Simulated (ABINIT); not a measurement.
## Excitons of CdS (Greenockite): kernels and approximations

Wanted: excitons and ε₂ of CdS (Greenockite), with cost.

Method: PBE and many-body steps on it, plane waves, in ABINIT 10.8.3.

Report form: the programs' logs are mostly left out.

## Step 1: Starting point

Symmetry: P6_3mc, No. 186, hexagonal system. The conventional cell has a = 4.137 Å, b = 4.137 Å, c = 6.714 Å, α = 90.00°, β = 90.00°, γ = 120.00°. Nearest to Cd lie 4 S at 2.52 to 2.53 Å. Nearest to S lie 4 Cd at 2.52 to 2.53 Å. Farther neighbours and most contacts between anions are not listed.

The cell and positions come from the Crystallography Open Database and are kept as given unless a step says otherwise.

## Step 2: Empty states on the mesh, 3×3×2 mesh, 275 bands

This step: ABINIT 10.8.3; DFT, PBE, plane waves, norm-conserving pseudopotentials.

The sums over transitions need many empty states on a uniform mesh; this step solves for them.

run.abi reads:

```
acell 3*1.0 Angstrom
rprim 
  4.137000000025 -0.000000000006 0.000000000000
  -2.068500000008 3.582747095481 0.000000000000
  0.000000000000 0.000000000000 6.714400000000
ntypat 2
znucl 48 16
natom 4
typat 1 1 2 2
xred 
  0.666666666667 0.333333333333 0.000000000000
  0.333333333333 0.666666666667 0.500000000000
  0.666666666667 0.333333333333 0.375000000000
  0.333333333333 0.666666666667 0.875000000000
pp_dirpath "pseudos"
pseudos "Cd.upf, S.upf"
ecut 47
ngkpt 3 3 2
nshiftk 1
shiftk 0 0 0
kptopt 1
chksymbreak 0
iscf -2
irdden 1
istwfk *1
nband 275
nbdbuf 24
tolwfr 1e-09
nstep 60
prtvol 0
indata_prefix "in"
outdata_prefix "out"
tmpdata_prefix "tmp"
```

Started as:

```sh
> OMP_NUM_THREADS=1 mpirun -n 4 abinit run.abi > log
```

It took 6.4 min on 4 MPI ranks of Arm Neoverse V1, shared host; peak memory 0.61 GiB.

This step gave:

* gap: 1.198 eV
* k of the valence top: 0, 0, 0
* k of the conduction bottom: 0, 0, 0
* least direct gap: 1.198 eV
* k points computed: 6
* lowest point of the top converged band, above the valence top: 91.1796 eV

On this mesh the gap is 1.198 eV.

The density comes from a self-consistent run that is not shown.

## Step 3: Screening, 3×3×2 mesh, 251 bands, screening to 163.3 eV

The RPA dielectric matrix is built and inverted for each q.

This step: RPA screening on PBE, plane waves, norm-conserving pseudopotentials.

run.abi, as its differences from that of step 2:

```diff
@@ -22,10 +22,11 @@
 chksymbreak 0
-iscf -2
-irdden 1
 istwfk *1
-nband 275
-nbdbuf 24
-tolwfr 1e-09
-nstep 60
-prtvol 0
+occopt 1
+irdwfk 1
+optdriver 3
+nband 251
+ecuteps 6
+inclvkb 2
+awtr 1
+symchi 1
 indata_prefix "in"
```

Elapsed: 2.6 min, on 4 MPI ranks; peak memory 2.3 GiB; 10 min of CPU time.

This step gave:

| Item | Value |
| --- | --- |
| ε∞ with local fields, on this mesh, along the program's q direction | 13.58 |
| the same without local fields | 14.39 |
| plasma frequency | 26.84 eV |
| plane waves in the screening matrix | 463 |

Local fields lower ε∞ by 6 %. On a Γ-centred mesh this coarse the value itself is usually too large, while a short band sum pulls it down.

## Step 4: Self-energy, 3×3×2 mesh, 251 bands, screening to 163.3 eV

The self-energy is evaluated for the states that the input lists, and the levels follow from it, in one-shot runs by the linearised quasiparticle equation.

This step: G0W0 on PBE, plane waves, norm-conserving pseudopotentials.

run.abi, as its differences from that of step 3:

```diff
@@ -25,8 +25,15 @@
 irdwfk 1
-optdriver 3
+optdriver 4
 nband 251
+gwcalctyp 0
+ecutsigx 47
+symsigma 1
+nkptgw 1
+kptgw 
+  0.0000000000 0.0000000000 0.0000000000
+bdgw 
+  25 28
 ecuteps 6
-inclvkb 2
-awtr 1
-symchi 1
+irdscr 1
+ppmodel 1
 indata_prefix "in"
```

Wall time 20 s (4 MPI ranks); peak memory 1.9 GiB; 80 s of CPU time.

Numbers from this step:

* G0W0 gap on the points computed: 2.069 eV
* starting gap on the mesh: 1.198 eV
* k of the valence top: 0, 0, 0
* k of the conduction bottom: 0, 0, 0
* least direct G0W0 gap on the computed points: 2.069 eV

The gap on the mesh goes from 1.20 eV to 2.07 eV, a correction of +0.87 eV.

The gap opens by 0.871 eV; the next steps shift the empty bands rigidly by 0.871 eV.

## Step 5: Excitons

Light makes an electron and a hole together. The Bethe-Salpeter equation adds their screened attraction and their exchange, in a window of bands around the gap.

This step: Bethe-Salpeter equation on PBE with a scissors shift, plane waves, norm-conserving pseudopotentials.

run.abi, as its differences from that of step 4:

```diff
@@ -25,15 +25,17 @@
 irdwfk 1
-optdriver 4
-nband 251
-gwcalctyp 0
-ecutsigx 47
-symsigma 1
-nkptgw 1
-kptgw 
-  0.0000000000 0.0000000000 0.0000000000
-bdgw 
-  25 28
-ecuteps 6
+optdriver 99
+bs_calctype 1
+mbpt_sciss 0.871 eV
+bs_loband 22
+nband 28
+bs_exchange_term 1
+bs_coulomb_term 11
+bs_coupling 0
+bs_algorithm 1
+bs_freq_mesh 0 5 0.05 eV
+zcut 0.1 eV
+ecuteps 3
+ecutwfn 23.5
+inclvkb 2
 irdscr 1
-ppmodel 1
 indata_prefix "in"
```

The job ended after 5.2 s (4 MPI ranks; peak memory 0.48 GiB).

This step gave:

* direct gap of the transition levels: 2.069 eV
* transitions in the window: 180
* first strong exciton (over a fiftieth of the strongest listed): 1.850 eV
* lowest state: 1.850 eV
* binding of the lowest state below the direct gap: 0.2187 eV
* Coulomb term of one mesh cell: 0.2479 eV

The binding is 0.88 times the screened Coulomb term of one mesh cell (0.25 eV), so it is not shown settled.

The lowest state lies at 1.850 eV, 0.219 eV under the direct gap.

Lines within 3 meV are set at the lowest of them, and the highest group, which the list may cut short, is left out. Lines of the exciton spectrum (strongest = 100):

```csv
position (eV),lines merged,"oscillator strength, relative"
1.850,2,100
1.908,1,47
2.618,2,0.0
3.384,2,0.0
3.531,1,0.0
3.800,2,41
3.895,2,0.0
```

Mean over the three Cartesian directions of q; broadening 0.1 eV; transition window only. Limits: finite bands, cutoff and mesh; no spin-orbit coupling; coarse k mesh; exciton not shown settled in the k mesh. The ε₂ by photon energy; read off at these points:

```csv
photon energy (eV),BSE,no electron-hole interaction,"Kohn-Sham, no shift"
0.00,0,0,0
0.15,0.0544,0.0345,0.167
0.25,0.0927,0.0586,0.293
0.40,0.157,0.0977,0.537
0.55,0.234,0.143,0.919
0.70,0.333,0.199,1.63
0.80,0.420,0.245,2.53
0.95,0.598,0.334,5.93
1.10,0.881,0.461,20.9
1.20,1.18,0.580,44.2
1.35,1.96,0.852,17.5
1.50,3.79,1.34,5.32
1.60,6.78,1.94,3.06
1.75,23.5,3.91,1.66
1.85,50.2,7.35,1.22
1.90,47.2,10.9,1.07
2.05,13.3,41.0,0.775
2.15,6.33,33.8,0.665
2.30,2.90,8.82,0.574
2.45,1.69,3.45,0.552
2.55,1.29,2.20,0.572
2.70,0.955,1.33,0.677
2.85,0.794,0.922,0.957
2.95,0.749,0.769,1.39
3.10,0.762,0.636,3.58
3.25,0.900,0.580,9.84
3.40,1.29,0.589,4.55
3.50,1.93,0.636,5.63
3.65,5.11,0.811,3.85
3.80,15.9,1.29,3.38
3.90,8.47,2.15,6.28
4.05,3.24,7.21,7.68
4.20,3.50,6.38,5.26
4.30,3.80,4.5,5.52
4.45,6.71,5.79,3.00
4.55,11.9,3.39,3.40
4.60,10.2,3.04,4.10
4.75,8.65,5.35,12.3
4.85,5.31,10.0,16.9
5.00,2.67,5.09,9.18
```

## Step 6: Model screening

run.abi, as its differences from that of step 5:

```diff
@@ -28,6 +28,6 @@
 mbpt_sciss 0.871 eV
-bs_loband 22
-nband 28
+bs_loband 25
+nband 27
 bs_exchange_term 1
-bs_coulomb_term 11
+bs_coulomb_term 21
 bs_coupling 0
@@ -39,3 +39,4 @@
 inclvkb 2
-irdscr 1
+mdf_epsinf 13.58
+irdden 1
 indata_prefix "in"
```

Run time: 4.5 s. Hardware: 4 MPI ranks; peak memory 0.48 GiB.

This step gave:

* direct gap of the transition levels: 2.069 eV
* transitions in the window: 36
* first strong exciton (over a fiftieth of the strongest listed): 1.862 eV
* lowest state: 1.862 eV
* binding of the lowest state below the direct gap: 0.2067 eV
* Coulomb term of one mesh cell: 0.2479 eV

The binding is 0.83 times the screened Coulomb term of one mesh cell (0.25 eV), so it is not shown settled.

The lowest state lies at 1.862 eV, 0.207 eV under the direct gap.

The ε₂ has structure finer than the step of the table below, so its rows give means over 0.2 eV, whole bins alone (the curve runs from 0 to 5 eV). Peaks (eV: height): BSE 1.85: 31.7, 4.60: 9.68; no electron-hole interaction 2.05: 30.3, 4.85: 9.39; Kohn-Sham, no shift 1.20: 31.3, 4.00: 9.29, 4.80: 8.06.

Mean over the three Cartesian directions of q; broadening 0.1 eV; transition window only. Limits: finite bands, cutoff and mesh; no spin-orbit coupling; coarse k mesh; exciton not shown settled in the k mesh. Table of ε₂ by photon energy; means over each step:

```csv
photon energy (eV),BSE,no electron-hole interaction,"Kohn-Sham, no shift"
0.2,0.0427,0.0305,0.157
0.4,0.0915,0.0644,0.376
0.6,0.155,0.106,0.790
0.8,0.248,0.163,1.92
1.0,0.405,0.250,7.48
1.2,0.714,0.397,24.3
1.4,1.50,0.689,7.27
1.6,4.62,1.42,1.94
1.8,21.9,4.28,0.872
2.0,13.3,20.7,0.507
2.2,2.84,13.7,0.350
2.4,1.14,2.88,0.279
2.6,0.627,1.14,0.260
2.8,0.416,0.623,0.299
3.0,0.319,0.411,0.529
3.2,0.283,0.313,1.61
3.4,0.303,0.275,1.03
3.6,0.450,0.288,0.931
3.8,1.35,0.411,2.74
4.0,1.41,1.18,7.52
4.2,0.941,1.44,4.84
4.4,2.34,0.826,2.78
4.6,7.77,1.66,2.27
4.8,5.34,6.68,6.50
```

## Step 7: Empty states on the mesh, 6×6×4 mesh, 38 bands

This step: DFT, PBE, plane waves, norm-conserving pseudopotentials.

run.abi, as its differences from that of step 6:

```diff
@@ -17,3 +17,3 @@
 ecut 47
-ngkpt 3 3 2
+ngkpt 6 6 4
 nshiftk 1
@@ -22,21 +22,10 @@
 chksymbreak 0
+iscf -2
+irdden 1
 istwfk *1
-occopt 1
-irdwfk 1
-optdriver 99
-bs_calctype 1
-mbpt_sciss 0.871 eV
-bs_loband 25
-nband 27
-bs_exchange_term 1
-bs_coulomb_term 21
-bs_coupling 0
-bs_algorithm 1
-bs_freq_mesh 0 5 0.05 eV
-zcut 0.1 eV
-ecuteps 3
-ecutwfn 23.5
-inclvkb 2
-mdf_epsinf 13.58
-irdden 1
+nband 38
+nbdbuf 4
+tolwfr 1e-09
+nstep 60
+prtvol 0
 indata_prefix "in"
```

It took 62 s on 4 MPI ranks; peak memory 0.44 GiB; 4.1 min of CPU time.

This step gave:

```
gap                                                           : 1.198 eV
k of the valence top                                          : 0, 0, 0
k of the conduction bottom                                    : 0, 0, 0
least direct gap                                              : 1.198 eV
k points computed                                             : 21
lowest point of the top converged band, above the valence top : 6.786 eV
```

On this mesh the gap is 1.198 eV.

## Step 8: k mesh (6×6×4)

This step: Bethe-Salpeter equation on PBE with a scissors shift, plane waves, norm-conserving pseudopotentials.

run.abi, as its differences from that of step 7:

```diff
@@ -22,10 +22,21 @@
 chksymbreak 0
-iscf -2
+istwfk *1
+occopt 1
+irdwfk 1
+optdriver 99
+bs_calctype 1
+mbpt_sciss 0.871 eV
+bs_loband 25
+nband 27
+bs_exchange_term 1
+bs_coulomb_term 21
+bs_coupling 0
+bs_algorithm 1
+bs_freq_mesh 0 5 0.05 eV
+zcut 0.1 eV
+ecuteps 3
+ecutwfn 23.5
+inclvkb 2
+mdf_epsinf 13.58
 irdden 1
-istwfk *1
-nband 38
-nbdbuf 4
-tolwfr 1e-09
-nstep 60
-prtvol 0
 indata_prefix "in"
```

The job ended after 13 s (4 MPI ranks; peak memory 1.1 GiB).

Numbers from this step:

| Property | Result |
| --- | --- |
| direct gap of the transition levels | 2.069 eV |
| transitions in the window | 288 |
| first strong exciton (over a fiftieth of the strongest listed) | 1.949 eV |
| lowest state | 1.949 eV |
| binding of the lowest state below the direct gap | 0.1201 eV |
| Coulomb term of one mesh cell | 0.1239 eV |

The binding is 0.97 times the screened Coulomb term of one mesh cell (0.12 eV), so it is not shown settled.

The lowest state lies at 1.949 eV, 0.120 eV under the direct gap.

The ε₂ has structure finer than the step of the table below, so its rows give means over 0.2 eV, whole bins alone (the curve runs from 0 to 5 eV). Peaks (eV: height): BSE 1.95: 4.28, 3.30: 4.39, 3.90: 3.50, 4.75: 7.60; no electron-hole interaction 2.05: 3.84, 3.45: 3.58, 4.05: 3.18; Kohn-Sham, no shift 1.20: 3.97, 2.55: 3.55, 3.15: 3.23, 4.20: 7.26, 4.95: 4.19.

Mean over the three Cartesian directions of q; broadening 0.1 eV; transition window only. Limits: finite bands, cutoff and mesh; no spin-orbit coupling; exciton not shown settled in the k mesh. Table of ε₂ by photon energy; means over each step:

```csv
photon energy (eV),BSE,no electron-hole interaction,"Kohn-Sham, no shift"
0.2,0.00812,0.00655,0.0255
0.4,0.0170,0.0136,0.0591
0.6,0.0276,0.0218,0.118
0.8,0.0415,0.0323,0.267
1.0,0.0621,0.0469,0.974
1.2,0.0969,0.0697,3.09
1.4,0.170,0.111,0.986
1.6,0.386,0.210,0.360
1.8,1.62,0.577,0.319
2.0,3.07,2.64,0.626
2.2,0.760,1.78,1.78
2.4,0.366,0.465,1.83
2.6,0.398,0.313,2.97
2.8,1.01,0.448,1.13
3.0,2.07,1.43,1.53
3.2,2.86,1.65,3.07
3.4,2.72,2.98,1.82
3.6,1.09,1.63,0.887
3.8,2.36,1.09,1.56
4.0,3.10,2.75,5.17
4.2,1.33,2.50,6.73
4.4,1.12,0.984,3.75
4.6,3.41,1.12,1.80
4.8,6.97,3.65,2.78
```

The window of bands is narrower than in the first exciton run, so this row is not like for like with it.

## Step 9: Empty states on the mesh, 9×9×6 mesh, 38 bands

This step: DFT, PBE, plane waves, norm-conserving pseudopotentials.

run.abi, as its differences from that of step 8:

```diff
@@ -17,3 +17,3 @@
 ecut 47
-ngkpt 6 6 4
+ngkpt 9 9 6
 nshiftk 1
@@ -22,21 +22,10 @@
 chksymbreak 0
+iscf -2
+irdden 1
 istwfk *1
-occopt 1
-irdwfk 1
-optdriver 99
-bs_calctype 1
-mbpt_sciss 0.871 eV
-bs_loband 25
-nband 27
-bs_exchange_term 1
-bs_coulomb_term 21
-bs_coupling 0
-bs_algorithm 1
-bs_freq_mesh 0 5 0.05 eV
-zcut 0.1 eV
-ecuteps 3
-ecutwfn 23.5
-inclvkb 2
-mdf_epsinf 13.58
-irdden 1
+nband 38
+nbdbuf 4
+tolwfr 1e-09
+nstep 60
+prtvol 0
 indata_prefix "in"
```

The job ended after 2 min (4 MPI ranks; peak memory 0.61 GiB; 8.1 min of CPU time).

This step gave:

```
gap                                                           : 1.198 eV
k of the valence top                                          : 0, 0, 0
k of the conduction bottom                                    : 0, 0, 0
least direct gap                                              : 1.198 eV
k points computed                                             : 48
lowest point of the top converged band, above the valence top : 6.786 eV
```

On this mesh the gap is 1.198 eV.

## Step 10: k mesh (9×9×6)

This step: Bethe-Salpeter equation on PBE with a scissors shift, plane waves, norm-conserving pseudopotentials.

run.abi, as its differences from that of step 9:

```diff
@@ -22,10 +22,21 @@
 chksymbreak 0
-iscf -2
+istwfk *1
+occopt 1
+irdwfk 1
+optdriver 99
+bs_calctype 1
+mbpt_sciss 0.871 eV
+bs_loband 25
+nband 27
+bs_exchange_term 1
+bs_coulomb_term 21
+bs_coupling 0
+bs_algorithm 1
+bs_freq_mesh 0 5 0.05 eV
+zcut 0.1 eV
+ecuteps 3
+ecutwfn 23.5
+inclvkb 2
+mdf_epsinf 13.58
 irdden 1
-istwfk *1
-nband 38
-nbdbuf 4
-tolwfr 1e-09
-nstep 60
-prtvol 0
 indata_prefix "in"
```

Wall time 54 s (4 MPI ranks); peak memory 2.2 GiB.

This step gave:

```yaml
direct_gap_of_the_transition_levels: 2.069 eV
transitions_in_the_window: 972
first_strong_exciton_over_a_fiftieth_of_the_strongest_listed: 1.987 eV
lowest_state: 1.987 eV
binding_of_the_lowest_state_below_the_direct_gap: 0.08177 eV
coulomb_term_of_one_mesh_cell: 0.08263 eV
```

The binding is 0.99 times the screened Coulomb term of one mesh cell (0.08 eV), so it is not shown settled.

The lowest state lies at 1.987 eV, 0.082 eV under the direct gap.

The ε₂ has structure finer than the step of the table below, so its rows give means over 0.2 eV, whole bins alone (the curve runs from 0 to 5 eV). Peaks (eV: height): BSE 2.00: 1.42, 2.75: 2.62, 3.15: 2.48, 3.90: 3.93, 4.75: 5.93; no electron-hole interaction 2.05: 1.22, 2.85: 2.13, 3.25: 2.20, 4.05: 3.37, 4.95: 4.84; Kohn-Sham, no shift 1.20: 1.25, 2.00: 2.11, 2.40: 2.17, 3.15: 3.42, 4.05: 4.85.

Mean over the three Cartesian directions of q; broadening 0.1 eV; transition window only. Limits: finite bands, cutoff and mesh; no spin-orbit coupling; exciton not shown settled in the k mesh. The ε₂ by photon energy; means over each step:

```csv
photon energy (eV),BSE,no electron-hole interaction,"Kohn-Sham, no shift"
0.2,0.00559,0.00459,0.0140
0.4,0.0116,0.00944,0.0309
0.6,0.0183,0.0149,0.0568
0.8,0.0265,0.0214,0.112
1.0,0.0374,0.0296,0.338
1.2,0.0534,0.0413,0.994
1.4,0.0812,0.0601,0.441
1.6,0.146,0.0980,0.544
1.8,0.430,0.220,1.28
2.0,1.14,0.855,1.83
2.2,0.502,0.649,1.30
2.4,0.714,0.417,2.00
2.6,1.66,1.05,1.17
2.8,2.17,1.76,1.15
3.0,1.58,1.34,2.00
3.2,2.16,1.90,3.12
3.4,1.25,1.45,1.96
3.6,1.58,1.03,1.13
3.8,2.80,1.61,2.27
4.0,3.22,3.00,4.28
4.2,1.79,2.46,4.52
4.4,1.41,1.22,4.29
4.6,3.54,1.69,4.35
4.8,5.34,3.59,4.09
```

The window of bands is narrower than in the first exciton run, so this row is not like for like with it.

(Continued in part 2 of 2.)

[Paths, hosts, dates, memory and timing lines, banners, echoed tables and standing remarks are left out of the program output.]

[Logs are printed without paths, hosts, clocks, repeated set-up lines and the standing remarks that a program may print on its own settings, such as how far it seeks lower states.]

[Runs of the session that timed out or met a known fault of the program may be left out.]

[Hosts, paths, dates, database ids (printed as entryN), source tags and the programs' standing remarks are cut or masked in the printed files.]

[G0W0 gaps are taken among the corrected bands and points alone; a level outside them can change the order at an edge.]

[Where the unnamed code stands beside ABINIT at settings called matched, ABINIT's density can come from a denser mesh and the files from another edition; pairs whose starting gaps differed by over 0.03 eV were left out, so agreement reads better than it is.]
